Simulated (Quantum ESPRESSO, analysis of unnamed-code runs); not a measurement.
# Vibrations at C_O in HfSiO4 (I4_1/amd) from displaced atoms (Quantum ESPRESSO)

Aim: the highest vibrational modes at C_O in HfSiO4 (I4_1/amd), charge −1, from forces under small displacements. Model: a cell of 48 host atoms with 1 O taken out and 1 C put in.

Main program and level: Quantum ESPRESSO 7.5; Quantum ESPRESSO plane-wave DFT, LDA, GBRV 1.5 LDA potentials; relaxation and finite-displacement force constants of a defect supercell.

## (1) Set-up

The cell holds 48 atoms: 8 Hf, 8 Si, 31 O and 1 C. Its edges and angles: a = 8.801 Å, b = 8.801 Å, c = 9.215 Å, α = 58.4°, β = 58.4°, γ = 63.1°. It derives from HfSiO4. Nearest the centre at fractional (0.691, 0.376, 0.309): C23 at 0.02 Å, Si12 at 1.64 Å, Hf3 at 2.09 Å, Hf7 at 2.23 Å, O28 at 2.40 Å, O34 at 2.40 Å, O44 at 2.74 Å, O19 at 2.77 Å. The cell carries charge −1.

The host's cell was relaxed beforehand at this level; the supercell's shortest repeat is 8.8 Å, and it is sampled at the zone centre.

## (2) Relaxation

Harmonic modes want a structure without forces; the start is slightly displaced and has no symmetry.

pw.in reads:

```
&CONTROL
  calculation = 'relax'
  prefix = 'pwscf'
  outdir = './tmp'
  pseudo_dir = './pseudo'
  tprnfor = .true.
  disk_io = 'low'
  nstep = 90
  forc_conv_thr = 0.00047
  etot_conv_thr = 0.0001
/
&SYSTEM
  ibrav = 0
  nat = 48
  ntyp = 4
  ecutwfc = 45
  ecutrho = 360
  nbnd = 168
  occupations = 'smearing'
  smearing = 'fd'
  degauss = 0.00073499
  nspin = 2
  starting_magnetization(1) = 0.0417
  starting_magnetization(2) = 0.125
  starting_magnetization(3) = 0.0833
  starting_magnetization(4) = 0.125
  tot_magnetization = 1
  tot_charge = -1
  nosym = .true.
/
&ELECTRONS
  conv_thr = 5d-08
  electron_maxstep = 100
  mixing_beta = 0.3
/
&IONS
  ion_dynamics = 'bfgs'
/
ATOMIC_SPECIES
Hf   178.4900 hf_lda_v1.uspp.F.UPF
Si    28.0850 si_lda_v1.uspp.F.UPF
O     15.9990 o_lda_v1.2.uspp.F.UPF
C     12.0110 c_lda_v1.2.uspp.F.UPF
CELL_PARAMETERS angstrom
   0.0000000000    6.5161385282    5.9157635993
   6.5161385282    0.0000000000    5.9157635993
   6.5161385282    6.5161385282    0.0000000000
ATOMIC_POSITIONS angstrom
Hf    -0.0046522141    0.0231958780   -0.0120846663
Hf     3.2407569878    3.2534443980    2.9546583860
Hf     6.5180059231    6.5177981732    5.9056987056
Hf     9.8112789243    9.7843175331    8.8469333163
Hf     9.7879691418    6.5036553038    4.4136469857
Hf     6.4913249678    3.2578119558    7.4029397597
Hf     3.2434959208    6.5154940759    4.4480355041
Hf     6.5029269414    9.7489397824    7.3592733611
Si     6.5129596171    3.2183659377    4.4408240392
Si     9.7769000014    6.5118555154    7.3804699742
Si     6.5321315145    9.7832690247    4.4419849918
Si     3.2381724692    6.4861305793    7.4025192152
Si     3.2380076708    3.2737396421    0.0082617391
Si     6.5252881238    6.5353170306    2.9722327914
Si     3.2176332439    3.2821741476    5.9366304562
Si     6.5433558077    6.5403710382    8.8537524164
O      6.5388825922    5.3045312080    1.8650723654
O      9.7531552095    8.5463956952    4.8471955149
O      6.5108329468    5.3338655948    7.7699001313
O      3.2580315640    8.5702357458    4.8661848653
O     10.9783420706    6.5223525148    6.3117667302
O      1.1947634642    3.2407054757    3.3543108742
C      4.4727986586    6.5077021168    6.3330046635
O      7.7330984149    9.7620584544    9.2812410074
O      5.2950547276    3.2577173680    3.3594012587
O      8.5484968258    6.5334679753    6.2968126564
O     11.8235378400    9.7718062727    9.2726245692
O      2.0681337020    6.5616904974    6.3030930694
O      9.7687399085    4.4765614453    4.8224081287
O      6.5082075926    7.7319216644    1.8769477715
O      3.2956585919    4.4703851395    4.8237925414
O      6.5092461747    7.7362050531    7.7962208112
O      8.5666242831    3.2315122880    7.0046656635
O      5.2950336213    6.5162647535    4.0596162699
O      8.5582363983    9.7657073881    7.0008603103
O      5.3120144836    6.4988805636    9.9180082352
O      3.2561317388    1.2378717354    2.5775020428
O      6.5369146849    4.4407036739    5.4884097445
O      9.7821539173    7.7163899505    8.4624847704
O      6.5037895602   10.9831960511    5.5343339681
O      6.5165126574    2.0651954102    5.5004746166
O      3.2630745085    5.2691493487    2.5485606552
O      6.4993896602    8.5597724757    5.5188175804
O      9.7818291166   11.8128827420    8.4590339383
O      7.7060116060    6.5188147122    4.0347550800
O      4.4372424044    3.2725101226    6.9683184864
O      7.7487606674    6.5244501953    9.9652543268
O      4.4704085615    9.7686149053    7.0165599108
K_POINTS gamma
```

Run with:

```sh
> OMP_NUM_THREADS=1 mpirun -n 4 pw.x -in pw.in > pw.out
```

The program printed:

```text
[shortened: banners, details of potentials and solvers, and blank lines are left out]
     gamma-point specific algorithms are used
     one sub-group per band group will be used
     scalapack distributed-memory algorithm (size of sub-group:  2*  2 procs)
     bravais-lattice index     =            0
     lattice parameter (alat)  =      16.6313  a.u.
     unit-cell volume          =    3390.1431 (a.u.)^3
     number of atoms/cell      =           48
     number of atomic types    =            4
     number of electrons       =       319.00 (up: 160.00, down: 159.00)
     number of Kohn-Sham states=          168
     kinetic-energy cutoff     =      45.0000  Ry
     charge density cutoff     =     360.0000  Ry
     scf convergence threshold =      5.0E-08
     mixing beta               =       0.3000
     number of iterations used =            8  plain     mixing
     energy convergence thresh.=      1.0E-04
     force convergence thresh. =      4.7E-04
     Exchange-correlation= SLA  PZ   NOGX NOGC
                           (   1   1   0   0   0   0   0)
     nstep                     =           90
     crystal axes: (cart. coord. in units of alat)
               a(1) = (   0.000000   0.740392   0.672175 )
               a(2) = (   0.740392   0.000000   0.672175 )
               a(3) = (   0.740392   0.740392   0.000000 )
     PseudoPot. # 1 for Hf read from file:
     hf_lda_v1.uspp.F.UPF
     Pseudo is Ultrasoft + core correction, Zval = 12.0
[...]
PseudoPot. # 2 for Si read from file:
     si_lda_v1.uspp.F.UPF
     Pseudo is Ultrasoft + core correction, Zval =  4.0
[...]
PseudoPot. # 3 for O  read from file:
     o_lda_v1.2.uspp.F.UPF
     Pseudo is Ultrasoft + core correction, Zval =  6.0
[...]
PseudoPot. # 4 for C  read from file:
     c_lda_v1.2.uspp.F.UPF
     Pseudo is Ultrasoft + core correction, Zval =  4.0
     atomic species   valence    mass     pseudopotential
     Hf               12.00   178.49000     Hf( 1.00)
     Si                4.00    28.08500     Si( 1.00)
     O                 6.00    15.99900     O ( 1.00)
     C                 4.00    12.01100     C ( 1.00)
     Starting magnetic structure
     atomic species   magnetization
     Hf              0.042
     Si              0.125
     O               0.083
     C               0.125
     No symmetry found
     site n.     atom                  positions (alat units)
         1        Hf     tau(   1) = (  -0.0005286   0.0026356  -0.0013731  )
         2        Hf     tau(   2) = (   0.3682290   0.3696706   0.3357213  )
         3        Hf     tau(   3) = (   0.7406045   0.7405808   0.6710314  )
         4        Hf     tau(   4) = (   1.1148006   1.1117371   1.0052274  )
[...]
number of k points=     1  Fermi-Dirac smearing, width (Ry)=  0.0007
                       cart. coord. in units 2pi/alat
        k(    1) = (   0.0000000   0.0000000   0.0000000), wk =   1.0000000
     Dense  grid:   195508 G-vectors     FFT dimensions: ( 108, 108, 108)
     Smooth grid:    69208 G-vectors     FFT dimensions: (  72,  72,  75)
     Check: negative core charge=   -0.000004
     Generating pointlists ...
     new r_m :   0.0961 (alat units)  1.5980 (a.u.) for type    1
     new r_m :   0.0734 (alat units)  1.2208 (a.u.) for type    2
     new r_m :   0.0734 (alat units)  1.2208 (a.u.) for type    3
     new r_m :   0.0766 (alat units)  1.2734 (a.u.) for type    4
     starting charge     301.9951, renormalised to     319.0000
     Self-consistent Calculation
     iteration #  1     ecut=    45.00 Ry     beta= 0.30
     total energy              =   -2363.20198981 Ry
     estimated scf accuracy    <       9.02587803 Ry
     total magnetization       =     1.00 Bohr mag/cell
     absolute magnetization    =     2.99 Bohr mag/cell
     iteration #  2     ecut=    45.00 Ry     beta= 0.30
     total energy              =   -2363.51330254 Ry
     estimated scf accuracy    <       1.63759594 Ry
     total magnetization       =     1.00 Bohr mag/cell
[...]
c_bands:  1 eigenvalues not converged
[...]
c_bands:  1 eigenvalues not converged
     c_bands:  1 eigenvalues not converged
[...]
[... 128 further cycles ...]
[...]
iteration #  6     ecut=    45.00 Ry     beta= 0.30
     total energy              =   -2363.87468687 Ry
     estimated scf accuracy    <          5.3E-10 Ry
     total magnetization       =     1.00 Bohr mag/cell
     absolute magnetization    =     1.06 Bohr mag/cell
     iteration #  7     ecut=    45.00 Ry     beta= 0.30
     Magnetic moment per site  (integrated on atomic sphere of radius R)
     atom   1 (R=0.094)  charge=  7.3225  magn=  0.0002
     atom   2 (R=0.094)  charge=  7.3149  magn=  0.0021
     atom   3 (R=0.094)  charge=  7.3460  magn=  0.0106
     atom   4 (R=0.094)  charge=  7.3149  magn=  0.0021
[...]
End of self-consistent calculation
 ------ SPIN UP ------------
          k = 0.0000 0.0000 0.0000 (  8652 PWs)   bands (ev):
   -51.9022 -51.9018 -51.8777 -51.8769 -51.7826 -51.6789 -51.2125 -51.0136
   -20.8297 -20.7945 -20.7931 -20.7552 -20.7418 -20.7287 -20.7226 -20.7196
   -20.7021 -20.6608 -20.6584 -20.6530 -20.6006 -20.5932 -20.5478 -20.5199
   -20.4941 -20.4908 -20.1330 -20.0804 -19.9746 -19.9160 -19.8494 -19.6832
[...]
------ SPIN DOWN ----------
          k = 0.0000 0.0000 0.0000 (  8652 PWs)   bands (ev):
   -51.9022 -51.9017 -51.8757 -51.8749 -51.7813 -51.6786 -51.2096 -51.0032
   -20.8289 -20.7930 -20.7920 -20.7535 -20.7401 -20.7285 -20.7225 -20.7169
   -20.6981 -20.6579 -20.6569 -20.6519 -20.5997 -20.5921 -20.5455 -20.5195
   -20.4935 -20.4900 -20.1228 -20.0803 -19.9512 -19.9116 -19.8417 -19.6610
[...]
the spin up/dw Fermi energies are    10.5890   10.7194 ev
!    total energy              =   -2363.87468687 Ry
     estimated scf accuracy    <          7.1E-11 Ry
     smearing contrib. (-TS)   =      -0.00000000 Ry
     internal energy E=F+TS    =   -2363.87468687 Ry
     The total energy is F=E-TS. E is the sum of the following terms:
     one-electron contribution =    -475.93278433 Ry
     hartree contribution      =     426.33226012 Ry
     xc contribution           =    -869.93341799 Ry
     ewald contribution        =   -1444.34074468 Ry
     total magnetization       =     1.00 Bohr mag/cell
     absolute magnetization    =     1.06 Bohr mag/cell
     convergence has been achieved in   7 iterations
     Forces acting on atoms (cartesian axes, Ry/au):
     atom    1 type  1   force =    -0.00027014    0.00009341   -0.00019889
     atom    2 type  1   force =    -0.00007786    0.00034192    0.00029359
     atom    3 type  1   force =     0.00011072    0.00012139    0.00010838
     atom    4 type  1   force =     0.00004351   -0.00017133    0.00016786
[...]
Total force =     0.001524     Total SCF correction =     0.000029
     Energy error            =      5.1E-06 Ry
     Gradient error          =      5.2E-04 Ry/Bohr
     number of scf cycles    =  18
     number of bfgs steps    =  17
     energy             old  =   -2363.8746817359 Ry
     energy             new  =   -2363.8746868731 Ry
     CASE: energy            _new < energy            _old
     new trust radius        =       0.0014665142 bohr
     new conv_thr            =       0.0000000005 Ry
ATOMIC_POSITIONS (angstrom)
Hf              -0.0064329334        0.0000558033       -0.0315816975
Hf               3.2480322219        3.2506915769        2.9658123882
Hf               6.5445606468        6.5160144278        5.8710305624
Hf               9.7641531665        9.7813049682        8.8817926030
[...]
Check: negative core charge=   -0.000004
     Generating pointlists ...
     Self-consistent Calculation
     iteration #  1     ecut=    45.00 Ry     beta= 0.30
     total energy              =   -2363.87468920 Ry
     estimated scf accuracy    <       0.00000261 Ry
     total magnetization       =     1.00 Bohr mag/cell
     absolute magnetization    =     1.06 Bohr mag/cell
     iteration #  2     ecut=    45.00 Ry     beta= 0.30
     total energy              =   -2363.87468921 Ry
     estimated scf accuracy    <       0.00000059 Ry
     total magnetization       =     1.00 Bohr mag/cell
[...]
iteration #  5     ecut=    45.00 Ry     beta= 0.30
     total energy              =   -2363.87468934 Ry
     estimated scf accuracy    <          2.1E-09 Ry
     total magnetization       =     1.00 Bohr mag/cell
     absolute magnetization    =     1.06 Bohr mag/cell
     iteration #  6     ecut=    45.00 Ry     beta= 0.30
     Magnetic moment per site  (integrated on atomic sphere of radius R)
     atom   1 (R=0.094)  charge=  7.3225  magn=  0.0002
     atom   2 (R=0.094)  charge=  7.3149  magn=  0.0021
     atom   3 (R=0.094)  charge=  7.3459  magn=  0.0106
     atom   4 (R=0.094)  charge=  7.3149  magn=  0.0021
[...]
End of self-consistent calculation
 ------ SPIN UP ------------
          k = 0.0000 0.0000 0.0000 (  8652 PWs)   bands (ev):
   -51.9016 -51.9011 -51.8774 -51.8769 -51.7834 -51.6790 -51.2112 -51.0148
   -20.8293 -20.7942 -20.7927 -20.7549 -20.7415 -20.7282 -20.7221 -20.7196
   -20.7020 -20.6605 -20.6589 -20.6527 -20.6003 -20.5938 -20.5481 -20.5202
   -20.4940 -20.4911 -20.1321 -20.0795 -19.9757 -19.9164 -19.8489 -19.6841
[...]
------ SPIN DOWN ----------
          k = 0.0000 0.0000 0.0000 (  8652 PWs)   bands (ev):
   -51.9015 -51.9011 -51.8754 -51.8749 -51.7821 -51.6787 -51.2083 -51.0044
   -20.8285 -20.7927 -20.7917 -20.7532 -20.7399 -20.7280 -20.7220 -20.7170
   -20.6980 -20.6576 -20.6574 -20.6516 -20.5994 -20.5926 -20.5457 -20.5198
   -20.4934 -20.4902 -20.1218 -20.0793 -19.9522 -19.9121 -19.8410 -19.6620
[...]
the spin up/dw Fermi energies are    10.5892   10.7196 ev
!    total energy              =   -2363.87468934 Ry
     estimated scf accuracy    <          3.1E-10 Ry
     smearing contrib. (-TS)   =      -0.00000000 Ry
     internal energy E=F+TS    =   -2363.87468934 Ry
     The total energy is F=E-TS. E is the sum of the following terms:
     one-electron contribution =    -475.93252015 Ry
     hartree contribution      =     426.33245493 Ry
     xc contribution           =    -869.93358408 Ry
     ewald contribution        =   -1444.34104004 Ry
     total magnetization       =     1.00 Bohr mag/cell
     absolute magnetization    =     1.06 Bohr mag/cell
     convergence has been achieved in   6 iterations
     Forces acting on atoms (cartesian axes, Ry/au):
     atom    1 type  1   force =    -0.00015661    0.00003428   -0.00020226
     atom    2 type  1   force =    -0.00000133    0.00017478    0.00023834
     atom    3 type  1   force =    -0.00008715    0.00017222    0.00016768
     atom    4 type  1   force =     0.00004732    0.00006683    0.00003694
[...]
Total force =     0.001096     Total SCF correction =     0.000031
     Energy error            =      2.5E-06 Ry
     Gradient error          =      2.4E-04 Ry/Bohr
     bfgs converged in  19 scf cycles and  18 bfgs steps
     (criteria: energy <  1.0E-04 Ry, force <  4.7E-04 Ry/Bohr)
     End of BFGS Geometry Optimization
     Final energy             =   -2363.8746893415 Ry
Begin final coordinates
ATOMIC_POSITIONS (angstrom)
Hf              -0.0064329334        0.0000558033       -0.0315816975
Hf               3.2480322219        3.2506915769        2.9658123882
Hf               6.5445606468        6.5160144278        5.8710305624
Hf               9.7641531665        9.7813049682        8.8817926030
[...]
End final coordinates
   JOB DONE.
```

Run time: 13 min. Hardware: 4 MPI ranks of Arm Neoverse V1, shared host; peak memory 1.9 GiB; 53 min of CPU time.

(Continued in part 2 of 2.)

[Logs are printed without paths, hosts, clocks, repeated set-up lines and the standing remarks that a program may print on its own settings, such as how far it seeks lower states.]

[Hosts, paths, dates, database ids (printed as entryN), source tags and the programs' standing remarks are cut or masked in the printed files.]
